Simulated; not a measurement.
Records of electronic-structure calculations.

```cif
data_mgcu2sis4
_symmetry_space_group_name_H-M 'Pmn2_1'
_symmetry_Int_Tables_number 31
_cell_length_a 7.5630
_cell_length_b 6.4480
_cell_length_c 6.1790
_cell_angle_alpha 90.000
_cell_angle_beta 90.000
_cell_angle_gamma 90.000
_cell_volume 301.33
loop_
_atom_site_label
_atom_site_type_symbol
_atom_site_symmetry_multiplicity
_atom_site_Wyckoff_symbol
_atom_site_fract_x
_atom_site_fract_y
_atom_site_fract_z
_atom_site_occupancy
Cu1 Cu 4 b 0.75258 0.82247 0.99350 1
S1 S 2 a 0.50000 0.36320 0.60780 1
S2 S 2 a 0.50000 0.69170 0.15740 1
S3 S 4 b 0.72860 0.83570 0.62100 1
Si1 Si 2 a 0.50000 0.67730 0.50010 1
Mg1 Mg 2 a 0.50000 0.34560 0.00080 1
_calc_subject 'Effective band structure of MgCu2SiS4'
_calc_method 'DFT, LDA, plane-wave PAW, default files, scalar-relativistic'
_calc_program 'unnamed code'
_calc_settings 'cutoff 420 eV, 4×4×4 k-mesh, Fermi-Dirac occupations, smearing width 0.02 eV, photon energies (21.2, 100, 1486.7, 9251.7) eV, gaussian fwhm 0.45 eV, lorentzian fwhm at zero 0.2 eV, lorentzian slope 0.03 eV per eV, sample temperature 300 K, light unpolarised, analyser angle 90 deg from the beam (unpolarised) or the polarisation (linear), emission gaussian fwhm 0.8 eV, DOS k mesh 6×6×6, DOS method tetrahedron, spectral half width 0.08 eV, supercell matrix ([2, 2, 0], [1, -1, 0], [0, 0, -1]), primitive lattice ([1.89075, 3.224, 0.0], [1.89075, -3.224, 0.0], [0.0, 0.0, -6.179]) Å, paw'
_calc_cost '1 run, 97 s in all on 4 threads of Intel Xeon Platinum 8488C (Sapphire Rapids), shared host (the runs of this entry)'
_calc_notes 'Semilocal Kohn–Sham gaps are too small.'
_calc_least_gap_of_the_main_run_on_its_meshes_and_path '1.65 eV'
_calc_valence_top_among_the_solved_points '0.00 eV, weight 0.50 at (0.00, 0.00, 0.00) of the small cell's zone'
_calc_conduction_bottom_among_the_solved_points '1.65 eV, weight 0.77 at (0.00, 0.00, 0.00) of the small cell's zone'
_calc_weight_of_the_stored_levels_near_the_edges_6_ev_each_way_at_most_held_by_levels_of_under_half_a_state '64 %, in 27.2 levels a point'
_calc_strongest_listed_peak_within_13_ev_of_the_zero_at_1486p7_ev '1.6 eV binding, mostly Cu 3d'
_calc_strongest_listed_peak_within_13_ev_of_the_zero_at_21p2_ev '3.4 eV binding, mostly S 3p'
_calc_cu_3d_centre_of_the_filled_part '-1.87 eV (9.8 states an atom)'
```

[Logs are printed without paths, hosts, clocks, repeated set-up lines and the standing remarks that a program may print on its own settings, such as how far it seeks lower states.]

[Hosts, paths, dates, database ids (printed as entryN), source tags and the programs' standing remarks are cut or masked in the printed files.]

[Maps of the electrostatic potential energy from the program leave out the sawtooth potential of an applied field or a dipole correction, so their vacuum need not be flat; work functions include it.]
